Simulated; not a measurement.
## Where V_F puts its levels in the gap of LiTaF6 (R-3)

Aim: at which Fermi levels does V_F in LiTaF6 (R-3) change its charge? The model is a cell of 64 host atoms with 1 F taken out.

Program: an electronic-structure code. Level of theory: place-levels on LDA runs: charge-transition levels and formation energies with image-charge correction and potential alignment at the atomic sites. Results are calculated unless marked as measured.

**1. Set-up**

The cell holds 63 atoms: 8 Li, 8 Ta and 47 F. Its edges and angles: a = 10.633 Å, b = 10.633 Å, c = 10.633 Å, α = 56.4°, β = 56.4°, γ = 56.4°. It derives from LiTaF6 (space group R-3). Nearest the centre at fractional (0.376, 0.565, 0.681): Ta57 at 1.89 Å, Li25 at 1.95 Å, F55 at 2.68 Å, F45 at 2.68 Å, F19 at 2.68 Å, F13 at 2.68 Å, F31 at 2.74 Å, F30 at 2.74 Å.

Coordinates:

```xyz
63
Lattice="5.0267 2.9022 8.9092 -5.0267 2.9022 8.9092 0.0000 -5.8043 8.9092" Properties=species:S:1:pos:R:3 pbc="T T T"
Li    0.0000    0.0000    6.6819
Ta    0.0000    0.0000    0.0000
F     0.9809   -1.2412    7.8146
F    -1.5653   -0.2289    7.8146
F     0.5844    1.4701    7.8146
F    -0.9809    1.2412    5.5492
F     1.5653    0.2289    5.5492
F    -0.5844   -1.4701    5.5492
Li    0.0000   -2.9022   11.1365
Ta    0.0000   -2.9022    4.4546
F     0.9809   -4.1433   12.2692
F    -1.5653   -3.1311   12.2692
F     0.5844   -1.4321   12.2692
F    -0.9809   -1.6610   10.0038
F     1.5653   -2.6733   10.0038
F    -0.5844   -4.3722   10.0038
Li   -2.5134    1.4511   11.1365
Ta   -2.5134    1.4511    4.4546
F    -1.5325    0.2099   12.2692
F    -4.0787    1.2222   12.2692
F    -1.9289    2.9211   12.2692
F    -3.4942    2.6923   10.0038
F    -0.9480    1.6800   10.0038
F    -3.0978   -0.0190   10.0038
Li   -2.5134   -1.4511   15.5911
Ta   -2.5134   -1.4511    8.9092
F    -1.5325   -2.6923   16.7239
F    -4.0787   -1.6800   16.7239
F    -1.9289    0.0190   16.7239
F    -3.4942   -0.2099   14.4584
F    -3.0978   -2.9211   14.4584
Li    2.5134    1.4511   11.1365
Ta    2.5134    1.4511    4.4546
F     3.4942    0.2099   12.2692
F     0.9480    1.2222   12.2692
F     3.0978    2.9211   12.2692
F     1.5325    2.6923   10.0038
F     4.0787    1.6800   10.0038
F     1.9289   -0.0190   10.0038
Li    2.5134   -1.4511   15.5911
Ta    2.5134   -1.4511    8.9092
F     3.4942   -2.6923   16.7239
F     0.9480   -1.6800   16.7239
F     3.0978    0.0190   16.7239
F     1.5325   -0.2099   14.4584
F     4.0787   -1.2222   14.4584
F     1.9289   -2.9211   14.4584
Li    0.0000    2.9022   15.5911
Ta    0.0000    2.9022    8.9092
F     0.9809    1.6610   16.7239
F    -1.5653    2.6733   16.7239
F     0.5844    4.3722   16.7239
F    -0.9809    4.1433   14.4584
F     1.5653    3.1311   14.4584
F    -0.5844    1.4321   14.4584
Li    0.0000    0.0000   20.0457
Ta    0.0000    0.0000   13.3638
F     0.9809   -1.2412   21.1785
F    -1.5653   -0.2289   21.1785
F     0.5844    1.4701   21.1785
F    -0.9809    1.2412   18.9130
F     1.5653    0.2289   18.9130
F    -0.5844   -1.4701   18.9130
```

Screening for the image-charge correction: ε∞ = 2.33, ε0 = (6.24, 6.24, 6.42), computed on the host (DFPT, LDA).

The cell's shortest repeat is 10.1 Å.

**2. Charge states**

A transition level is the Fermi level at which two charge states cost the same, so each charge needs its own total energy, at its own relaxed structure.

The atoms start from small random displacements. Forces are taken at the zone centre alone. The cell holds 1 electron more than the neutral one, with a uniform background that keeps it neutral on the whole.

One state's input; the others differ in charge, spin, start and seed, and in occupations where the table says so.

The input, qm1.relax_smeared/input.yaml:

```yaml
crystal:
  lattice:
    - [2.5133515, 1.45108418, 4.45460925]
    - [-2.5133515, 1.45108418, 4.45460925]
    - [0.0, -2.90216831, 4.45460926]
  atoms:
    - { symbol: Li, position: [0.5, 0.5, 0.5] }
    - { symbol: Ta, position: [0.0, 0.0, 0.0] }
    - { symbol: F, position: [0.63733918, 0.24706807, 0.86987392] }
    - { symbol: F, position: [0.24706807, 0.86987392, 0.63733918] }
    - { symbol: F, position: [0.86987392, 0.63733918, 0.24706807] }
    - { symbol: F, position: [0.36266082, 0.75293193, 0.13012608] }
    - { symbol: F, position: [0.75293193, 0.13012608, 0.36266082] }
    - { symbol: F, position: [0.13012608, 0.36266082, 0.75293193] }
  supercell: [2, 2, 2]
  defects: [{ vacancy: 30 }]
total_charge: -1
basis:
  ecutwfc: 420
  xc_grid: 2
hamiltonian:
  xc: lda
kpoints:
  mp_grid: { grid: [1, 1, 1] }
scf:
  occupations: { method: fermi_dirac, width: 0.01 }
  max_iter: 60
output:
  forces: true
  charged_corrections: { epsilon: 2.33, static_epsilon: [6.24, 6.24, 6.42] }
relax:
  f_tol: 0.02
  max_steps: 80
  random_displacement: { seed: 5079 }
checkpoint:
  write: "../qm1.relax_smeared.run"
  compress: false
  write_wavefunctions: true
  write_every: 100000
```

Launch:

```bash
dft run input.yaml --threads 4 --pin off --max-ram 6594MiB --backend cpu --events-out ev --progress --plain --runs-dir out
```

The relaxed structure is kept and the sampling changed to a 2×2×2 shifted mesh.

The run of this state that the levels use, under LDA:

The input, qm1.point/input.yaml:

```yaml
crystal:
  checkpoint: "../qm1.relax_smeared.run"
  host: checkpoint
total_charge: -1
basis:
  ecutwfc: 420
  xc_grid: 2
hamiltonian:
  xc: lda
kpoints:
  mp_grid: { grid: [2, 2, 2], shift: [0.5, 0.5, 0.5] }
scf:
  occupations: { method: fermi_dirac, width: 0.01 }
  max_iter: 60
output:
  forces: true
  eigenvalues: true
  charged_corrections:
    epsilon: 2.33
    static_epsilon: [6.24, 6.24, 6.42]
    defect_position: [0.377305, 0.569513, 0.675165]
  eigenstates: { localisation: true }
  populations: true
  band_densities: [{ bands: [v1, v1] }, { bands: [c1, c1] }]
  write_density: true
  write_potential: true
  volumetric_format: npy
  elf: true
checkpoint:
  write: "../qm1.point.run"
  compress: false
  write_wavefunctions: false
  write_every: 100000
```

Relaxations under LDA at the zone centre alone; times on 4 threads of Arm Neoverse V2, shared host:

```tsv
charge	moment (μB)	occupations	outcome	steps	largest displacement against the far atoms (Å)	time
−1	0	fixed	not converged	-	-	16 s
−1	0	fermi-dirac	converged	14	0.69	74 s
0	1	fixed	converged	13	0.51	97 s
+1	0	fixed	converged	9	0.44	34 s
```

Single points under LDA at a 2×2×2 shifted mesh; times on 4 threads of Arm Neoverse V2, shared host:

```tsv
charge	moment (μB)	occupations	outcome	time
−1	0	fermi-dirac	converged	89 s
0	1	fermi-dirac	converged	3.2 min
+1	0	fermi-dirac	converged	67 s
```

Distances (Å) from the ideal centre to the nearest atoms after relaxation with LDA:

```tsv
charge	moment (μB)	1.	2.	3.	4.	5.	6.
−1	0	Li 2.01	Ta 2.12	F 2.53	F 2.56	F 2.57	F 2.65
0	1	Li 2.11	Ta 2.18	F 2.56	F 2.57	F 2.60	F 2.66
+1	0	Li 2.17	Ta 2.32	F 2.46	F 2.48	F 2.56	F 2.58
```

**3. place-levels, LDA**

A charged cell interacts with its images and the background, and its potential has another zero than the host's. place-levels removes the first by a point-charge model, screened by the static dielectric constant since the ions have relaxed around the charge, and the second by comparing potentials at atoms far from the defect.

The host is a run of the defect-free crystal in the same cutoffs, grids and k-points, so that basis and sampling errors cancel in part in the differences. The host is run in a cell of 8 atoms on a matching mesh. Its band edges are searched through the zone by a band path, so the gap is smaller than, or equal to, that on the mesh. Chemical potentials are energies per atom of F (F2 molecule), run with the same functional and cutoff.

The input, levels.point.yaml:

```yaml
host:
  run: host.point.run
states: [qm1.point.run, q0_M1.point.run, qp1.point.run]
geometry_from:
  qm1.point.run: qm1.relax_smeared.run
  q0_M1.point.run: q0_M1.relax.run
  qp1.point.run: qp1.relax.run
  host.point.run: host.relax.run
chemical_potentials:
  F:
    energy: -790.693682
    dataset: <sha256 of the dataset>
```

Launch:

```bash
dft place-levels levels.point.yaml -- --threads 4 --pin off --max-ram 6594MiB
```

Numbers of over 12 decimals in the logs are rounded to 6 here.

The log of the run:

```text
[... repeated set-up lines and file paths are left out, and long positions are rounded to six places ...]
(+1/0) 5.746 eV above the valence edge, 0.812 eV under the conduction edge
(0/-1) 6.729 eV above the valence edge (+6.907 eV without the band-filling correction), in the conduction band
formation energy of charge +1: +0.735 eV with the Fermi level at the valence edge
formation energy of charge 0: +6.481 eV with the Fermi level at the valence edge
formation energy of charge -1: +13.209 eV with the Fermi level at the valence edge
  edges by lda, gap 6.558 eV; the host is sampled to repeats of 20.11 Å
  the defect's cells are sampled to repeats of 20.11 Å, like sampling
  charge +1: -116456.6749 eV with its correction of +0.242 eV, at epsilon [6.24, 6.24, 6.42], aligned at sites: -0.1164 eV, mean over 25 atomic sites at or beyond 5.03 Å from the host's site at [0.3765, 0.5651, 0.6813] by the defect at [0.3773, 0.5695, [...]
  charge 0: +0.000 eV for its dipole among its images, +0.000 omitted
  charge -1: -116442.7284 eV with its correction of +0.362 eV, at epsilon [6.24, 6.24, 6.42], aligned at sites: -0.0032 eV, mean over 25 atomic sites at or beyond 5.03 Å from the host's site at [0.3765, 0.5651, 0.6813] by the defect at [0.3773, 0.5695, [...]
  states[0] (qm1.point.run): levels filled in part (TS 0.007 eV): its energy is of no whole electron's
  of states[2] (qp1.point.run): how wide its charge is, is not read beside other atoms or cores, and a band state would take no correction. [...]
  of states[1] (q0_M1.point.run): its displacements don't fall off away from the defect: farther atoms stand 0.055 Å off the host's places. [...]
  of states[0] (qm1.point.run): how wide its charge is, is not read beside other atoms or cores, and a band state would take no correction. [...]
```

Elapsed: 0.18 s, on 4 threads of Arm Neoverse V2, shared host.

Under LDA the gap is 6.56 eV, (+1/0) 5.75, (0/−1) 6.73 (outside the gap) (with band filling) eV.

Levels between the charges placed, in eV above the valence top:

```tsv
	gap (eV)	(+1/0)	(0/−1)
LDA	6.56	5.75	6.73
```

Corrections by state:

```tsv
charge	moment (μB)	image terms and alignment (eV)	band filling (eV)	ε used	over the lowest of its charge, as the program ranks them, band filling apart (eV)
+1	0.0	0.242	-	principal values (6.24, 6.24, 6.42)	0.000
0	1.0	0.000	-	-	0.000
−1	0.0	0.362	-0.178	principal values (6.24, 6.24, 6.42)	0.000
```

From the program's caveats on the states, each cut to its opening words:

- charge +1, −1: how wide its charge is, is not read beside other atoms or cores, and a band state would take no correction
- charge +1: its displacements don't fall off away from the defect: farther atoms stand 0.069 Å off the host's places
- charge 0 (1 μB): its displacements don't fall off away from the defect: farther atoms stand 0.055 Å off the host's places
- charge 0 (1 μB): it set out from the moments of a save, which an earlier run chose
- charge −1: a band-filling correction moves a carrier to the host's band edge, which changes its energy by -0.178 eV
- charge −1: its displacements don't fall off away from the defect: farther atoms stand 0.063 Å off the host's places

Chemical potentials of the elements' reference phases, run alike. Formation energy by charge state (elemental references; gap 6.56 eV):

```tsv
charge	at valence top (eV)	at conduction bottom (eV)	correction included (eV)
+1	0.73	7.29	0.24
0	6.48	6.48	0.00
−1	13.21	6.65	0.18
```

Fermi level (eV), lowest formation energy (eV) and a bar from the least value:
```
     0.00       0.73 
     0.60       1.33 ###
     1.19       1.93 ######
     1.79       2.52 #########
     2.38       3.12 ############
     2.98       3.71 ################
     3.58       4.31 ###################
     4.18       4.91 ######################
     4.77       5.51 #########################
     5.37       6.10 ############################
     5.96       6.48 ##############################
     6.56       6.48 ##############################
```

**4. place-levels, r2SCAN**

r2SCAN on the same structure is run to see how far the result rests on the functional, though not on the errors that semilocal functionals share; the sampling changes too, to the zone centre alone, so differences hold both changes.

The input, qm1.r2scan/input.yaml:

```yaml
crystal:
  checkpoint: "../qm1.relax_smeared.run"
  host: checkpoint
total_charge: -1
basis:
  ecutwfc: 500
  xc_grid: 2
hamiltonian:
  xc: r2scan
kpoints:
  mp_grid: { grid: [1, 1, 1] }
scf:
  occupations: { method: fermi_dirac, width: 0.01 }
  max_iter: 60
output:
  forces: true
  eigenvalues: true
  charged_corrections:
    epsilon: 2.33
    static_epsilon: [6.24, 6.24, 6.42]
    defect_position: [0.377305, 0.569513, 0.675165]
checkpoint:
  write: "../qm1.r2scan.run"
  compress: false
  write_wavefunctions: false
  write_every: 100000
```

Wall time 20 s (4 threads); peak memory 1.4 GiB.

The input, levels.r2scan.yaml:

```yaml
host:
  run: host.r2scan.run
states: [qm1.r2scan.run, q0_M1.r2scan.run, qp1.r2scan.run]
geometry_from:
  qm1.r2scan.run: qm1.relax_smeared.run
  q0_M1.r2scan.run: q0_M1.relax.run
  qp1.r2scan.run: qp1.relax.run
  host.r2scan.run: host.relax.run
chemical_potentials:
  F:
    energy: -806.855705
    dataset: <sha256 of the dataset>
```

Launch:

```bash
dft place-levels levels.r2scan.yaml -- --threads 4 --pin off --max-ram 6594MiB
```

The log of the run:

```text
(+1/0) 5.977 eV above the valence edge, 1.258 eV under the conduction edge
[...]
formation energy of charge +1: +0.317 eV with the Fermi level at the valence edge
formation energy of charge 0: +6.294 eV with the Fermi level at the valence edge
formation energy of charge -1: +13.893 eV with the Fermi level at the valence edge
  edges by r2scan, gap 7.235 eV; the host is sampled to repeats of 10.05 Å
[... the lines on each state left out ...]
```

It took 0.16 s on 4 threads.

Under r2SCAN the gap is 7.23 eV, (+1/0) 5.98, (0/−1) 7.60 (outside the gap) (with band filling) eV; the stage before (LDA, at other k-points) gave a gap of 6.56 eV and levels within 0.87 eV of these.

**5. place-levels, PBEsol**

PBEsol on the same structure is run to see how far the result rests on the functional, though not on the errors that semilocal functionals share.

The input, qm1.pbesol/input.yaml:

```yaml
crystal:
  checkpoint: "../qm1.relax_smeared.run"
  host: checkpoint
total_charge: -1
basis:
  ecutwfc: 420
  xc_grid: 2
hamiltonian:
  xc: pbesol
kpoints:
  mp_grid: { grid: [1, 1, 1] }
scf:
  occupations: { method: fermi_dirac, width: 0.01 }
  max_iter: 60
output:
  forces: true
  eigenvalues: true
  charged_corrections:
    epsilon: 2.33
    static_epsilon: [6.24, 6.24, 6.42]
    defect_position: [0.377305, 0.569513, 0.675165]
  eigenstates: { localisation: true }
  populations: true
  band_densities: [{ bands: [v1, v1] }, { bands: [c1, c1] }]
  write_density: true
  write_potential: true
  volumetric_format: npy
  elf: true
checkpoint:
  read: "../qm1.relax_smeared.run"
  write: "../qm1.pbesol.run"
  compress: false
  write_wavefunctions: false
  write_every: 100000
```

Elapsed: 9.7 s, on 4 threads; peak memory 1 GiB.

The input, levels.pbesol.yaml:

```yaml
host:
  run: host.pbesol.run
states: [qm1.pbesol.run, q0_M1.pbesol.run, qp1.pbesol.run]
geometry_from:
  qm1.pbesol.run: qm1.relax_smeared.run
  q0_M1.pbesol.run: q0_M1.relax.run
  qp1.pbesol.run: qp1.relax.run
  host.pbesol.run: host.relax.run
chemical_potentials:
  F:
    energy: -797.642924
    dataset: <sha256 of the dataset>
```

Launch:

```bash
dft place-levels levels.pbesol.yaml -- --threads 4 --pin off --max-ram 6594MiB
```

The log of the run:

```text
(+1/0) 5.673 eV above the valence edge, 0.950 eV under the conduction edge
[...]
formation energy of charge +1: +0.401 eV with the Fermi level at the valence edge
formation energy of charge 0: +6.074 eV with the Fermi level at the valence edge
formation energy of charge -1: +12.876 eV with the Fermi level at the valence edge
  edges by pbesol, gap 6.623 eV; the host is sampled to repeats of 10.05 Å
[... the lines on each state left out ...]
```

Run time: 0.16 s. Hardware: 4 threads.

Under PBEsol the gap is 6.62 eV, (+1/0) 5.67, (0/−1) 6.80 (outside the gap) (with band filling) eV; the stage before (r2SCAN) gave a gap of 7.23 eV and levels within 0.80 eV of these.

**6. What a wrong or other choice does**

A choice is tested by changing it alone.

levels.try0.yaml is levels.point.yaml with these lines changed:

```diff
+epsilon: 3.1
+static_epsilon: 8.38
```

Launch:

```bash
dft place-levels levels.try0.yaml -- --threads 4 --pin off --max-ram 6594MiB
```

The log of the run:

```text
(+1/0) 5.806 eV above the valence edge, 0.752 eV under the conduction edge
[...]
formation energy of charge +1: +0.675 eV with the Fermi level at the valence edge
formation energy of charge 0: +6.481 eV with the Fermi level at the valence edge
formation energy of charge -1: +13.209 eV with the Fermi level at the valence edge
  edges by lda, gap 6.558 eV; the host is sampled to repeats of 20.11 Å
[... the lines on each state left out ...]
```

Wall time 0.17 s (4 threads of Arm Neoverse V2, shared host).

The change: single dielectric constants in place of the tensors, a third over their means.

Levels in eV above the valence top; the changed ones are not the defect's:

```tsv
	gap (eV)	(+1/0)	(0/−1)
changed	6.56	5.81	6.73
as set up	6.56	5.75	6.73
```

The largest shift is 0.06 eV, band-filling terms included.

**7. Side by side**

Levels between neighbouring charges, in eV above each run's own valence top:

```tsv
	gap (eV)	(+1/0)	(0/−1)	CPU time a state at this stage (restarts are quicker than cold starts)
LDA, 2×2×2 shifted mesh	6.56	5.75	6.73	7.4 min
r2SCAN on LDA structures, zone centre alone	7.23	5.98	7.60	1.8 min
PBEsol on LDA structures, zone centre alone	6.62	5.67	6.80	48 s
```

**8. Outcome**

```
gap of the host                                                             : 6.56 eV (LDA)
level (plus 1/0)                                                            : 5.75 eV above the valence top
level (0/minus 1)                                                           : 6.73 eV above the valence top, past the conduction bottom (6.91 eV above the valence top without the band-filling term)
lowest of the charges placed, just above the valence top (0.02 eV)          : +1
lowest of the charges placed, just below the conduction bottom (0.02 eV)    : 0
lowest formation energy at mid-gap of the charges run, elemental references : 4.01 eV
```

**Reading.** Of the charges placed (−1, 0 and +1), the lowest changes at 5.75 eV (+1/0) above the valence top, in a gap of 6.56 eV. Charges above +1 were not placed, so these runs say nothing of levels that involve them. States placed: +1 at 0 μB; 0 at 1 μB; −1 at 0 μB. Other spin states or structures, where not listed, weren't placed. The program finds carriers beyond a band edge of the host and adds a band-filling term at charge −1 (-0.18 eV); steps to such a charge show no bound level, and a defect level inside a band would be read the same way. Charge −1 ran without spin polarisation alone, with filled and empty levels under 1 eV apart; a triplet, if lower, would move its levels. What this leaves open: LDA makes the gap too small and tends to spread out bound carriers; where a gas molecule sets a chemical potential or the host's formation energy, its binding is uncorrected; spin–orbit coupling, which can matter with heavy atoms, is left out.

[Logs are printed without paths, hosts, clocks, repeated set-up lines and the standing remarks that a program may print on its own settings, such as how far it seeks lower states.]

[Hosts, paths, dates, database ids (printed as entryN), source tags and the programs' standing remarks are cut or masked in the printed files.]

[Where a table of states has a column of steps, it counts the stored structures, which are thinned; the runs took as many ionic steps or more.]

[A defect's name tells the site on which it was built; relaxed atoms can leave that site.]

[For some hosts the program warned that the k-mesh of the response run may be too coarse for force constants and the static dielectric constant; such warnings are not shown here.]
